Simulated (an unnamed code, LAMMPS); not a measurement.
**Localised basis functions on Li+ triflate in dimethyl carbonate and propylene carbonate and diglyme at 350 K (217 atoms)**

Aim: test how closely localised support functions follow the reference on Li+ triflate in dimethyl carbonate and propylene carbonate and diglyme at 350 K (217 atoms), and at what cost. A setting counts as converged where the r.m.s. difference of forces stays under 1 % of the r.m.s. force.

Program: the unnamed code. Level of theory: Kohn-Sham DFT, PBE+D3(BJ), PAW (set soft_2), plane waves. Results are calculated unless marked as measured.

## Step 1: Set-up

The cell holds 217 atoms: 54 C, 45 O, 98 H, 4 S, 12 F and 4 Li. Cell: a = 13.556 Å, b = 13.556 Å, c = 13.556 Å, α = 90.0°, β = 90.0°, γ = 90.0°. 2 dimethyl carbonate, 5 propylene carbonate, 4 diglyme, 4 Li+, 4 triflate placed at random, at 1.23 g/cm³; overlaps pushed apart, then 10 ps at 550 K with Joung-Cheatham ions (J. Phys. Chem. B 112, 9020 (2008)); MMFF94 bonds, angles, torsions, charges and radii (Halgren, J. Comput. Chem. 17, 490 (1996)) in harmonic and 12-6 forms; charges of ions scaled by 0.8. Snapshot after 30 ps at 350 K and fixed volume.

Limits known from the start: The network of contacts between molecules at the start is that of the classical potential that made the cell, and needn't be the one that DFT or experiment would give. The density was typed from a rule of thumb and may lie off the real one at this temperature. Sampling is at Γ alone, for a cell whose shortest periodic width is 14 Å.

## Step 2: How the cell was made

A classical potential supplies the starting structure, since it reaches far longer times than DFT.

This step: classical MD, Joung-Cheatham ions (J. Phys. Chem. B 112, 9020 (2008)); MMFF94 bonds, angles, torsions, charges and radii (Halgren, J. Comput. Chem. 17, 490 (1996)) in harmonic and 12-6 forms; charges of ions scaled by 0.8 (LAMMPS 22 Jul 2025 - Update 4).

in.lmp reads:

```
# Li+ triflate in dimethyl carbonate and propylene carbonate and diglyme
units real
atom_style full
boundary p p p
bond_style harmonic
angle_style harmonic
dihedral_style opls
improper_style harmonic
special_bonds lj 0 0 0.5 coul 0 0 0.75
read_data data.lmp
neigh_modify delay 0 every 1 check yes one 4000
comm_modify cutoff 12.0
timestep 0.5
thermo_style custom step time temp pe press density
thermo_modify norm yes
# push overlapping molecules apart
pair_style soft 2.6
pair_coeff * * 0.0
variable a equal ramp(1,60)
fix ad all adapt 1 pair soft a * * v_a
velocity all create 550 213482 mom yes dist gaussian
fix lim all nve/limit 0.03
fix lan all langevin 550 550 50 213483 zero yes
thermo 1000
run 3000 post no
unfix ad
pair_style lj/cut/coul/long 9.0
pair_modify mix arithmetic tail yes
pair_coeff 1 1 0.0678 3.3680   # C
pair_coeff 2 2 0.0763 3.0430   # O
pair_coeff 3 3 0.0216 2.5400   # H
pair_coeff 4 4 0.0678 3.4070   # C
pair_coeff 5 5 0.0763 2.9870   # O
pair_coeff 6 6 0.0763 3.0960   # O
# [... 21 lines left out ...]
compute msd all msd com yes
thermo 7500
fix md all nvt temp 350 350 100
run 30000 post no
print "== T350: mean square displacement over the hold $(c_msd[4]:%.2f) A^2"
unfix md
uncompute msd
write_dump all custom T350.dump id type xs ys zs modify sort id
```

Launch:

```sh
lmp -in in.lmp -log none -nocite
```

Numbers of over 12 decimals in the logs are rounded to 6 here.

What it wrote:

```text
LAMMPS (22 Jul 2025 - Update 4)
Reading data file ...
  orthogonal box = (0 0 0) to (13.5562 13.5562 13.5562)
  217 atoms
  orthogonal box = (0 0 0) to (13.5562 13.5562 13.5562)
  203 bonds
  353 angles
  340 dihedrals
  7 impropers
   Step          Time           Temp          PotEng         Press         Density
         0   0              550            0.76493825    -7214.1622      1.2340001
      1000   500            475.52923      2.2597168      22065.402      1.2340001
      2000   1000           489.87633      2.0682277      16937.284      1.2340001
      3000   1500           512.06464      2.0494576      13391.475      1.2340001
PPPM initialization ...
WARNING: System is not charge neutral, net charge = -0.00032
  G vector (1/distance) = 0.29565616
  grid = 8 8 8
  estimated relative force accuracy = 3.5977346e-05
[... 15 lines left out ...]
      2000   1000           462.81253      0.85601159     9169.9529      1.2340001
   Step          Time           Temp          PotEng         Press         Density
      2000   1000           462.81253      0.85601159     9169.9529      1.2340001
[... 5 lines left out ...]
   Step          Time           Temp          PotEng         Press         Density
[... 4 lines left out ...]
   Step          Time           Temp          PotEng         Press         Density
[... 2 lines left out ...]
     30000   29000          330.20742      0.20563368     1393.2447      1.2340001
     37500   36500          362.92424      0.21826061    -1376.5132      1.2340001
     45000   44000          304.1091       0.24601242     5232.4194      1.2340001
     47000   46000          369.52861      0.24680332     3457.6718      1.2340001
== T350: mean square displacement over the hold 8.07 A^2
```

The input also reads data.lmp (atoms, bonds and types; not printed here).

## Step 3: Plane-wave single point

The first run uses the default basis; a harder plane-wave run follows as the reference for the support functions.

input.yaml reads:

```yaml
crystal:
  lattice:
    - [13.5562, 0.0, 0.0]
    - [0.0, 13.5562, 0.0]
    - [0.0, 0.0, 13.5562]
  atoms:
    - { symbol: C, position: [0.02142, 0.12081, 0.2874] }
    - { symbol: O, position: [0.0179, 0.13786, 0.18679] }
    - { symbol: C, position: [0.01213, 0.24237, 0.15683] }
    - { symbol: C, position: [0.01379, 0.24634, 0.04003] }
    - { symbol: O, position: [0.03608, 0.34665, 0.00986] }
    - { symbol: C, position: [0.04538, 0.34663, 0.90261] }
    - { symbol: C, position: [0.01374, 0.45017, 0.86617] }
    - { symbol: O, position: [0.07033, 0.51858, 0.9221] }
    - { symbol: C, position: [0.05724, 0.61328, 0.87566] }
    - { symbol: H, position: [0.97226, 0.17018, 0.32775] }
    - { symbol: H, position: [0.09566, 0.13357, 0.311] }
    - { symbol: H, position: [0.00156, 0.04341, 0.29464] }
    - { symbol: H, position: [0.93634, 0.26413, 0.17346] }
    - { symbol: H, position: [0.06963, 0.2864, 0.19487] }
    - { symbol: H, position: [0.06635, 0.18868, 0.01157] }
    - { symbol: H, position: [0.94593, 0.22692, 0.00995] }
    - { symbol: H, position: [0.00397, 0.28984, 0.86173] }
    - { symbol: H, position: [0.12217, 0.33301, 0.89254] }
    - { symbol: H, position: [0.02922, 0.46096, 0.78726] }
    - { symbol: H, position: [0.93773, 0.46326, 0.88556] }
    - { symbol: H, position: [0.08158, 0.6178, 0.79646] }
    - { symbol: H, position: [0.09386, 0.67593, 0.91136] }
    - { symbol: H, position: [0.98242, 0.63996, 0.87439] }
    - { symbol: C, position: [0.52605, 0.83843, 0.55342] }
    - { symbol: O, position: [0.5086, 0.73658, 0.55434] }
    - { symbol: C, position: [0.53218, 0.68907, 0.46298] }
    - { symbol: C, position: [0.45038, 0.69867, 0.38911] }
    - { symbol: O, position: [0.46351, 0.79206, 0.34061] }
    - { symbol: C, position: [0.41778, 0.78728, 0.24399] }
    - { symbol: C, position: [0.43469, 0.88654, 0.18802] }
    - { symbol: O, position: [0.51686, 0.89167, 0.1286] }
    - { symbol: C, position: [0.52243, 0.98474, 0.0751] }
    [... 179 atom lines left out ...]
    - { symbol: F, position: [0.31678, 0.47794, 0.11933] }
    - { symbol: F, position: [0.35575, 0.54115, 0.25768] }
    - { symbol: Li, position: [0.03404, 0.49026, 0.06435] }
    - { symbol: Li, position: [0.01883, 0.60201, 0.35954] }
    - { symbol: Li, position: [0.29191, 0.30111, 0.39764] }
    - { symbol: Li, position: [0.43647, 0.66976, 0.66473] }
kpoints:
  mp_grid: { grid: [1, 1, 1] }
hamiltonian:
  xc: pbe
  dispersion: d3bj
scf:
  occupations: { method: fixed }
output:
  forces: true
  stress: true
  populations: intrinsic
  dos:
    method: { smearing: { sigma: 0.15 } }
    de: 0.1
    projected: { site_lists: { C: [C], F: [F], H: [H], Li: [Li], O: [O] } }
  eigenvalues: true
  write_density: true
  write_potential: true
  volumetric_format: npy
  elf: true
```

Launch:

```sh
dft run input.yaml --threads 8 --pin off --max-ram 15872MiB --backend cpu --events-out ev --progress --plain --runs-dir out
```

What it wrote:

```text
Engine: dft, x86_64-unknown-linux-gnu
Pseudopotentials: kind: paw
Pseudopotential: C, paw, valence charge 4, recommended cutoff 420 eV (normal), C.paw
Pseudopotential: O, paw, valence charge 6, recommended cutoff 420 eV (normal), O.paw
Pseudopotential: H, paw, valence charge 1, recommended cutoff 420 eV (normal), H.paw
Pseudopotential: S, paw, valence charge 6, recommended cutoff 420 eV (normal), S.paw
Pseudopotential: F, paw, valence charge 7, recommended cutoff 420 eV (normal), F.paw
Pseudopotential: Li, paw, valence charge 3, recommended cutoff 420 eV (normal), Li.paw
[... 5 lines on functional and potentials left out ...]
Crystal: 217 atoms, lattice volume = 2491.230 Å³
Basis set: ecut = 420 eV, 48693 PW (Γ), exchange–correlation on 192×192×192 points (8 copies of the dense FFT grid, shifted against one another)
Bands: 569, of which v1, the nominal top of the filled ones, is band 352 counted from 1 (351 counted from 0)
Symmetry: 1 space group operations
Space group: P1 (ITA 1), of the structure as read, at distance tolerance 1.4e-4 Å
k-points: 1
[... 13 lines on functional and potentials left out ...]
Initial density: superposition of atomic densities (neutral atoms: chi_scale 0, normalization atom), corrected by the library's trained network
Initial wavefunctions: pseudopotential atomic-orbital guess
Functional: x = pbe(κ = 0.804, μ = 0.219515), c = pbe(β = 0.066725)
SCF iter   1: F=—  HF=-54757.020106 eV  |F-HF|=—  |Δ(HF+E_count)|=         —  Δρ=5.64e-3  dr2=1.01e0  ethr=1.77e-3  ⟨swp⟩=4.0  Hψ=2148  notcnv=0  defer=215
preconditioner: auto → Resta (q_TF=auto, 2.210 Å⁻¹)  ε∞=2.4  [insulator: Δε(μ)=4.207 eV  Ē_g=15.971 eV  n_scr=460 (ndim 8)  ℏωp=19.1 eV  f_vac=0.299  ε∞_Penn≈2.4]
SCF iter   2: F=—  HF=-54756.768881 eV  |F-HF|=—  |Δ(HF+E_count)|=   2.51e-1  Δρ=2.93e-3  dr2=2.27e-1  ethr=1.44e-4  ⟨swp⟩=3.0  Hψ=977  notcnv=0  defer=215
SCF iter   3: F=—  HF=-54756.753753 eV  |F-HF|=—  |Δ(HF+E_count)|=   1.51e-2  Δρ=1.56e-3  dr2=7.85e-2  ethr=3.22e-5  ⟨swp⟩=2.0  Hψ=689  notcnv=0  defer=215
SCF iter   4: F=—  HF=-54756.739892 eV  |F-HF|=—  |Δ(HF+E_count)|=   1.39e-2  Δρ=5.70e-4  dr2=1.11e-2  ethr=1.11e-5  ⟨swp⟩=2.0  Hψ=689  notcnv=0  defer=215
SCF iter   5: F=—  HF=-54756.738059 eV  |F-HF|=—  |Δ(HF+E_count)|=   1.83e-3  Δρ=3.06e-4  dr2=2.36e-3  ethr=1.57e-6  ⟨swp⟩=2.0  Hψ=986  notcnv=0  defer=215
SCF iter   6: F=—  HF=-54756.737681 eV  |F-HF|=—  |Δ(HF+E_count)|=   3.78e-4  Δρ=1.17e-4  dr2=3.01e-4  ethr=3.36e-7  ⟨swp⟩=2.0  Hψ=688  notcnv=0  defer=214
SCF iter   7: F=—  HF=-54756.737634 eV  |F-HF|=—  |Δ(HF+E_count)|=   4.70e-5  Δρ=3.52e-5  dr2=2.96e-5  ethr=4.27e-8  ⟨swp⟩=2.0  Hψ=687  notcnv=0  defer=212
SCF iter   8: F=—  HF=-54756.738159 eV  |F-HF|=—  |Δ(HF+E_count)|=   5.25e-4  Δρ=2.01e-5  dr2=9.07e-6  ethr=4.20e-9  ⟨swp⟩=2.0  Hψ=708  notcnv=0  defer=211
SCF iter   9: F=—  HF=-54756.738158 eV  |F-HF|=—  |Δ(HF+E_count)|=   9.51e-7  Δρ=5.54e-6  dr2=7.78e-7  ethr=1.29e-9  ⟨swp⟩=2.0  Hψ=686  notcnv=0  defer=211
SCF iter  10: F=—  HF=-54756.738158 eV  |F-HF|=—  |Δ(HF+E_count)|=   3.92e-8  Δρ=2.36e-6  dr2=1.40e-7  ethr=1.10e-10  ⟨swp⟩=2.0  Hψ=687  notcnv=0  defer=211
SCF iter  11: F=-54756.738158 eV  HF=-54756.738158 eV  |F-HF|=2.00e-8  |Δ(HF+E_count)|=   8.45e-9  Δρ=1.16e-6  dr2=3.20e-8  ethr=1.42e-11  ⟨swp⟩=20.0  Hψ=5303  notcnv=0
SCF 1 converged in 11 iterations: F = -54756.738158 eV  dr2 = 3.20e-8
  greatest PAW one-centre occupation: 1.000 electrons in one spin orbital (limit 2), on the Li atom at site 214 (counted from 0), in its partial waves of l = 0
WARN: The input density's exchange-correlation potential varies sharply where the density is thin. Do not read a vacuum level from v_tot or v_xc, or from such a field of the output density. On a cell that repeats whose density bears no net charge and no dipole along the vacuum's axis use v_es (v_loc + v_h of the components); [...]
SCF converged after 11 iterations
Free energy (F): -54756.738158 eV
Harris-Foulkes:  -54756.738158 eV  (|F-HF|=2.00e-8)
Internal energy: -54756.738158 eV  (E = F + TS)
E sigma→0 (E₀):  -54756.738158 eV
Fermi energy:    -0.142850 eV
--- Per-component energies (eV) ---
  E_band       = -6499.444837
  E_kinetic    = 17223.271535
  E_local      = -67562.205495  (includes V_loc(G=0)·N_el)
  E_nonlocal   = 4647.753929
  E_hartree    = 26152.261210
  E_xc         = -8165.872402
  E_vxc        = -10191.648249  (∫ρ·V_xc dr)
  E_paw        = -17435.786865  (= ΣΔE_a)
  E_vpaw       = -2921.140032  (= ΣTr[D̂ρ^β])
  E_aug_tail   = -0.001202  (compensation charges beyond the density's cutoff)
  E_ewald      = -9605.483994
  E_disp       = -10.674873  (pairwise vdW)
  E_smearing   = -0.000000  (= −TS)
  E_closure    = -0.000000  (closes the sum)
  Σ components = -54756.738158   (vs F -54756.738158, Δ=0.00e0)
--- Forces (eV/Å), atoms counted from 1 ---
  atom   1  C     -0.22375712     0.17224134    -0.33978551
  atom   2  O      0.03156124     1.16584420    -2.39386386
  atom   3  C     -0.52213773    -1.41648195    -0.79681201
  atom   4  C      2.57544705     0.49965871     2.04130532
  atom   5  O     -0.22180257    -1.66733608    -0.70062380
  atom   6  C     -0.63868807     1.29713191     0.15696656
  atom   7  C      1.05914442    -1.35205182     0.58442400
  atom   8  O      0.23343209     1.49735827    -0.66550057
  atom   9  C      0.53839477     1.11904309    -0.57713439
  atom  10  H     -0.32056557    -0.04789477     0.34753081
  atom  11  H      1.07379976     0.05431436     0.85537604
  atom  12  H     -0.06562170    -0.16272320     0.49656167
  atom  13  H      0.08953234     0.62944152     0.58179410
  atom  14  H     -0.28454162    -0.07994802    -0.42187240
[...]
atom 216  Li     0.12768401     0.49290013    -0.01105044
  atom 217  Li    -0.00113405    -0.13957978     0.05203590
  max |Σ_I F_I| component: 3.77e-5 eV/Å
--- Stress (GPa, compression-positive) ---
        2.113647       0.469364       0.240240
        0.469364       1.438619       0.230931
        0.240240       0.230930       1.441869
  P = ⅓ Tr σ = 1.6647 GPa (16.647 kbar)
--- Band table (eV) ---
  k-point 0: bands = ["-44.1904", "-43.8011", "-43.5587", "-43.4104", [... 553 levels ...], "10.8207", "10.8234", "10.8585", "10.8917", "10.9303", "10.9374", "10.9709", "11.0021", "11.0195", "11.0330", "11.0753", "11.1274"]
--- intrinsic populations: 217 sites ---
  site symbol       q [e]
     0      C      4.2948
     1      O      6.4129
     2      C      4.1235
[...]
216     Li      2.2409
  spilling = 0.000000 (of n_electrons = 704.000000)
```

Elapsed: 21 s, on 8 threads of Intel Xeon Platinum 8488C (Sapphire Rapids), shared host; peak memory 4 GiB; 2.6 min of CPU time.

The program notes that the exchange-correlation potential is rough where the density is thin.

Read from the output:

| Item | Value |
| --- | --- |
| free energy | -54756.7382 eV |
| free energy per atom | -252.3352 eV/atom |
| SCF cycles | 11 |
| pressure | 1.665 GPa |
| r.m.s. force component | 1.043 eV/Å |
| longest force | 5.749 eV/Å |
| Fermi energy | -0.1429 eV |
| gap (highest filled to lowest empty level) | 3.659 eV |

The r.m.s. force component of 1.0 eV/Å sets the scale for the differences below.

## Step 4: Plane waves at 750 eV (750 eV)

A harder cutoff gives the support functions a reference with less basis error.

input.yaml, the sections that differ from step 3:

```yaml
output:
  forces: true
  eigenvalues: true
basis:
  ecutwfc: "750 eV"
# crystal, kpoints, hamiltonian, scf: as in step 3
```

What it wrote:

```text
[...]
Crystal: 217 atoms, lattice volume = 2491.230 Å³
Basis set: ecut = 750 eV, 116249 PW (Γ), exchange–correlation on 250×250×250 points (8 copies of the dense FFT grid, shifted against one another)
Bands: 569, of which v1, the nominal top of the filled ones, is band 352 counted from 1 (351 counted from 0)
Symmetry: 1 space group operations
[...]
k-points: 1
[...]
SCF iter   1: F=—  HF=-54757.915238 eV  |F-HF|=—  |Δ(HF+E_count)|=         —  Δρ=5.74e-3  dr2=1.02e0  ethr=1.77e-3  ⟨swp⟩=4.0  Hψ=2149  notcnv=0  defer=214
[...]
SCF iter   3: F=—  HF=-54757.637867 eV  |F-HF|=—  |Δ(HF+E_count)|=   1.81e-2  Δρ=1.56e-3  dr2=7.85e-2  ethr=3.24e-5  ⟨swp⟩=2.0  Hψ=689  notcnv=0  defer=54
automatic band count: iteration 3 solves 408 bands in place of 569: the levels show a gap, and the empty bands left out lie too high to hold charge; the band table lists the bands solved (type scf.n_extra_bands for more)
SCF iter   4: F=—  HF=-54757.623858 eV  |F-HF|=—  |Δ(HF+E_count)|=   1.40e-2  Δρ=5.72e-4  dr2=1.11e-2  ethr=1.11e-5  ⟨swp⟩=3.0  Hψ=690  notcnv=0  defer=54
SCF iter   5: F=—  HF=-54757.622104 eV  |F-HF|=—  |Δ(HF+E_count)|=   1.75e-3  Δρ=3.09e-4  dr2=2.38e-3  ethr=1.57e-6  ⟨swp⟩=3.0  Hψ=802  notcnv=0  defer=54
[...]
SCF iter  10: F=—  HF=-54757.618561 eV  |F-HF|=—  |Δ(HF+E_count)|=   1.80e-8  Δρ=2.41e-6  dr2=1.42e-7  ethr=1.15e-10  ⟨swp⟩=2.0  Hψ=706  notcnv=0  defer=51
SCF iter  11: F=-54757.618561 eV  HF=-54757.618561 eV  |F-HF|=1.94e-8  |Δ(HF+E_count)|=   1.01e-8  Δρ=1.16e-6  dr2=3.17e-8  ethr=1.42e-11  ⟨swp⟩=14.0  Hψ=2046  notcnv=0
SCF 1 converged in 11 iterations: F = -54757.618561 eV  dr2 = 3.17e-8
[...]
SCF converged after 11 iterations
Free energy (F): -54757.618561 eV
[...]
Internal energy: -54757.618561 eV  (E = F + TS)
E sigma→0 (E₀):  -54757.618561 eV
Fermi energy:    -0.143809 eV
[...]
Σ components = -54757.618561   (vs F -54757.618561, Δ=0.00e0)
--- Forces (eV/Å), atoms counted from 1 ---
  atom   1  C     -0.22254473     0.17100583    -0.33411662
  atom   2  O      0.03182400     1.16417496    -2.38928521
  atom   3  C     -0.52402045    -1.41006826    -0.78863408
  atom   4  C      2.57267570     0.49238756     2.03296944
[...]
atom 217  Li    -0.00140466    -0.13943609     0.05176337
  max |Σ_I F_I| component: 2.62e-5 eV/Å
--- Band table (eV) ---
[...]
```

Wall time 26 s (8 threads); peak memory 8.1 GiB; 3.2 min of CPU time.

Forces differ from the reference by 5.1 meV/Å r.m.s., 0.49 % of their size, within a tolerance of 1 %; the energy by -4.1 meV/atom.

[end of part 1 of 4]

[Logs are printed without paths, hosts, clocks, repeated set-up lines and the standing remarks that a program may print on its own settings, such as how far it seeks lower states.]

[Hosts, paths, dates, database ids (printed as entryN), source tags and the programs' standing remarks are cut or masked in the printed files.]

[The MMFF94 radii named for the starting cell were scaled by 0.96; in molecules described by MMFF94, hydrogen bound to N, O or S took a small fixed 12-6 site in their place.]
